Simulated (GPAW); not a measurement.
# GaSb3: plasmons and their dispersion

What would EELS show for GaSb3 at finite q?

Main program and level: GPAW 26.7.0; DFT, LDA, plane-wave PAW (GPAW data sets), scalar-relativistic, RPA, finite momentum transfer.

### Step 1. The structure

It takes space group Fm-3m (No. 225, cubic). The conventional cell has a = 7.461 Å, b = 7.461 Å, c = 7.461 Å, α = 90.00°, β = 90.00°, γ = 90.00°. Nearest to Sb lie 8 Sb at 3.23 Å. Nearest to Sb lie 4 Sb at 3.23 Å and 4 Ga at 3.23 Å. Ga has 8 Sb at 3.23 Å nearest. Farther neighbours are not listed.

Structure file:

```
Sb Ga
1.0
     0.00000    3.73060    3.73060
     3.73060    0.00000    3.73060
     3.73060    3.73060    0.00000
Sb Ga
3 1
Direct
  0.50000 0.50000 0.50000
  0.75000 0.75000 0.75000
  0.25000 0.25000 0.25000
  0.00000 0.00000 0.00000
```

### Step 2. Ground state

First the ground state: is it a metal or has it a gap?

This step: DFT, LDA, plane-wave PAW (GPAW data sets), scalar-relativistic, ground state (GPAW 26.7.0).

Input file gs.py:

```python
from ase import Atoms
from ase.dft.bandgap import bandgap
from gpaw import GPAW, PW, FermiDirac

atoms = Atoms(['Sb', 'Sb', 'Sb', 'Ga'],
              cell=[[0.00000000, 3.73059500, 3.73059500],
                    [3.73059500, 0.00000000, 3.73059500],
                    [3.73059500, 3.73059500, 0.00000000]],
              scaled_positions=[[0.50000000, 0.50000000, 0.50000000],
                                [0.75000000, 0.75000000, 0.75000000],
                                [0.25000000, 0.25000000, 0.25000000],
                                [0.00000000, 0.00000000, 0.00000000]],
              pbc=[True, True, True])
atoms.calc = GPAW(mode=PW(450), xc='LDA', kpts={'size': (5, 5, 5), 'gamma': True},
                  occupations=FermiDirac(0.05), maxiter=150, txt='gs.txt')
print('energy (eV)', atoms.get_potential_energy())
print('Fermi level (eV)', atoms.calc.get_fermi_level())
print('valence electrons', atoms.calc.get_number_of_electrons())
print('gap (eV)', bandgap(atoms.calc, output=None)[0])
print('direct gap (eV)', bandgap(atoms.calc, direct=True, output=None)[0])
atoms.calc.write('gs.gpw')
```

On the command line:

```console
$ OMP_NUM_THREADS=1 python gs.py
```

Numbers of over 12 decimals in the logs are rounded to 6 here.

Output:

```text
__  _  _
 | _ |_)|_||  |
 |__||  | ||/\| - 26.7.0

Versions:
  Python: 3.12.14
  ASE:    3.29.0
  Numpy:  2.5.5
  Scipy:  1.18.1
  Libxc:  7.0.0

Input parameters:
  mode=PW(ecut=450.000000),
  kpts=MonkhorstPack(size=(5, 5, 5), gamma=True),
  maxiter=150,
  occupations=Occupations(name='fermi-dirac', width=0.05, fixmagmom=False),
  xc=XC(name='LDA')

Diagonalizing LCAO Hamiltonian
Converting LCAO to pw mode

[...]
| band index |      eig [eV] | occ [0-2] |
|          0 |       -22.246 |     2.000 |
|        ... |               |           |
|         20 |         4.409 |     2.000 |
|         21 |         4.409 |     2.000 |
[...]
|         29 |        10.558 |     0.000 |
|         30 |        13.564 |     0.000 |

No gap
No difference between direct/indirect transitions

--- standard output ---
energy (eV) -18.040669
Fermi level (eV) 6.624565
valence electrons 48.0
gap (eV) 0.0
direct gap (eV) 0.0
[key lines of the parts left out:]
Converged in 8 steps
Free energy:     -18.050258
dipole moment: (-19.412679, -19.412679, -19.412679)  # |e|*Ang
```

The job ended after 16 s (1 thread of Arm Neoverse V1, shared host; peak memory 0.17 GiB).

Read-outs, printed or worked out from the files:

* energy: -18.04 eV
* Fermi energy: 6.625 eV
* electrons: 48

There are states at the Fermi level within the smearing, so the occupations stay smeared.

### Step 3. Bands for the response

At the fixed density, many empty bands are solved on the mesh of the response, since the spectrum sums over them.

This step: DFT, LDA, plane-wave PAW (GPAW data sets), scalar-relativistic, bands at fixed density (GPAW 26.7.0).

Input file nscf.py:

```python
from ase.dft.bandgap import bandgap
from gpaw import GPAW, FermiDirac

calc = GPAW('gs.gpw').fixed_density(kpts={'size': (8, 8, 8), 'gamma': True}, nbands=79, convergence={'bands': 73},
                                    occupations=FermiDirac(0.05), txt='nscf.txt')
print('gap (eV)', bandgap(calc, output=None)[0])
print('direct gap (eV)', bandgap(calc, direct=True, output=None)[0])
print('top band over the Fermi level (eV)', min(calc.get_eigenvalues(kpt=k)[72] for k in range(len(calc.get_ibz_k_points()))) - calc.get_fermi_level())
calc.write('full.gpw', mode='all')
```

On the command line:

```console
$ OMP_NUM_THREADS=1 python nscf.py
```

Output:

```text
Diagonalizing LCAO Hamiltonian
Converting LCAO to pw mode
convergence criteria:
- Maximum integral of absolute [eigenst]ate change: 4e-08 eV^2 / valence electron
maximum number of iterations: 150

SCF iterations
|iter     |      energy | eigst |  dens |
|iter:   1||             | +3.51 |       |
|iter:   2||             | +2.42 |       |
|iter:   3||             | +1.71 |       |
[...]
|iter:  24||             | -6.86 |       |
|iter:  25||             | -7.21 |       |
|iter:  26||             | -7.52c|       |
SCF steps: 26
  __  _  _
 | _ |_)|_||  |
 |__||  | ||/\| - 26.7.0

Versions:
  Python: 3.12.14
  ASE:    3.29.0
  Numpy:  2.5.5
  Scipy:  1.18.1
  Libxc:  7.0.0

Input parameters:
  mode=PW(ecut=450.000000),
  convergence={'bands': 73},
  gpts=array([27, 27, 27]),
  kpts=MonkhorstPack(size=(8, 8, 8), gamma=True),
  maxiter=150,
  nbands=79,
  occupations=Occupations(name='fermi-dirac', width=0.05, fixmagmom=False),
  parallel={},
  xc=XC(name='LDA')

--- standard output ---
gap (eV) 0.0
direct gap (eV) 0.0
top band over the Fermi level (eV) 23.093008
```

It took 4.7 min on 1 thread; peak memory 0.27 GiB.

### Step 4. Loss at finite momentum

The inverse dielectric function at finite momentum is what electrons and inelastic X-rays measure.

This step: DFT, LDA, plane-wave PAW (GPAW data sets), scalar-relativistic, RPA, finite momentum transfer (GPAW 26.7.0).

Input file eels.py:

```python
import numpy as np
from gpaw.response.df import DielectricFunction

df = DielectricFunction('full.gpw', frequencies={'type': 'nonlinear', 'domega0': 0.03, 'omega2': 8},
                        ecut=80,
                        eta=0.2,
                        nbands=73,
                        txt='df.txt')
for i, q_c in enumerate([[0.0000000000, 0.1250000000, 0.0000000000], [0.0000000000, 0.2500000000, 0.0000000000], [0.0000000000, 0.3750000000, 0.0000000000], [0.0000000000, 0.5000000000, 0.0000000000]]):
    df.get_eels_spectrum(xc='RPA', q_c=np.array(q_c), filename=f'eels_{i}.csv')
```

On the command line:

```console
$ OMP_NUM_THREADS=1 python eels.py
```

Output:

```text
Using integrator: PointIntegrator
NonLinearFrequencyDescriptor(from 0.000 to 57.539 eV, 483 points)
Nonperiodic BCs:  [False False False]
Using integrator: PointIntegrator
NonLinearFrequencyDescriptor(from 0.000 to 57.539 eV, 483 points)
Nonperiodic BCs:  [False False False]
Using integrator: PointIntegrator

Calculating chi0 body with:
    Ground state adapter containing:
    Number of spins: 1
    Number of kpoints: 512
    Number of irreducible kpoints: 29
    Number of completely occupied states: 21
    Number of partially occupied states: 28

    Linear response parametrization:
    q_c: [0.0, 0.125, 0.0]
    Number of frequency points: 483
    Planewave cutoff: 80.0
    Number of bands: 73
    Number of planewaves: 169
    Broadening (eta): 0.2

Integrating chi0 body.

Symmetries of q_c:
    Direct symmetries (Uq -> q): 6
    Indirect symmetries (TUq -> q): 0
In total 6 allowed symmetries.

120 groups of equivalent kpoints. 76.5625% reduction.

Integral kind: spectral function
```

Run time: 4.7 min. Hardware: 1 thread; peak memory 0.85 GiB.

Read-outs, printed or worked out from the files:

| Item | Value |
| --- | --- |
| centre of weight of the strongest loss peak in the window | 15.60 eV |

The momentum lies along (0.58, -0.58, 0.58); shown as far as the bands summed reach, 23 eV; sum at mesh points, not converged in k. Table of loss function −Im 1/ε(q,E) by energy loss; read off at these points:

```tsv
energy loss (eV)	q = 0.18 Å⁻¹	q = 0.36 Å⁻¹	q = 0.55 Å⁻¹	q = 0.73 Å⁻¹
0.0	0	0	0	0
1.0	0.00786	0.0133	0.0156	0.0177
2.0	0.0148	0.0302	0.0392	0.0484
3.0	0.0342	0.0348	0.0616	0.0683
4.0	0.0395	0.0627	0.0719	0.0912
5.0	0.0678	0.0696	0.104	0.122
6.0	0.0754	0.0947	0.114	0.155
7.0	0.106	0.0995	0.155	0.196
8.0	0.145	0.162	0.184	0.223
9.0	0.259	0.297	0.295	0.299
10.0	0.412	0.405	0.329	0.358
11.0	0.704	0.559	0.397	0.290
12.0	0.933	0.662	0.430	0.359
13.0	1.62	1.10	0.713	0.425
14.0	2.26	1.70	1.06	0.600
15.0	4.19	3.17	1.89	1.13
15.7	4.31	4.12	3.36	1.71
16.0	4.20	4.51	3.63	1.94
17.0	2.36	3.33	4.18	3.05
17.5	1.99	2.38	3.54	3.92
18.0	1.44	1.74	2.52	3.74
19.0	0.816	0.881	1.31	2.49
20.0	0.492	0.497	0.724	1.10
21.0	0.298	0.348	0.420	0.642
22.0	0.203	0.247	0.302	0.436
23.0	0.180	0.205	0.220	0.275
```

The loss function −Im 1/ε(q,E) (q = 0.18 Å⁻¹) has its highest peak at 15.7 eV.

### Step 5. Results

| Quantity | Value |
| --- | --- |
| centre of weight of the strongest loss peak in the window (loss at finite momentum, q = 0.18 per Å) | 15.6 eV |

**Reading.** At q = 0.18 Å⁻¹ the loss function has distinct maxima near 15.0 eV and 15.8 eV. Loss at finite momentum: the centre of weight of the main loss peak, taken over the points above half height, moves from 15.6 eV at q = 0.18 Å⁻¹ to 17.8 eV at 0.73 Å⁻¹. Heights and fine structure depend on the k-mesh and the broadening typed. Spin-orbit coupling is left out although heavy atoms are present. The window ends at 23 eV, and stronger loss can lie above it. 

[Machine, clock and banner lines and Python warnings are left out of the logs.]

[Logs are printed without paths, hosts, clocks, repeated set-up lines and the standing remarks that a program may print on its own settings, such as how far it seeks lower states.]

[Hosts, paths, dates, database ids (printed as entryN), source tags and the programs' standing remarks are cut or masked in the printed files.]
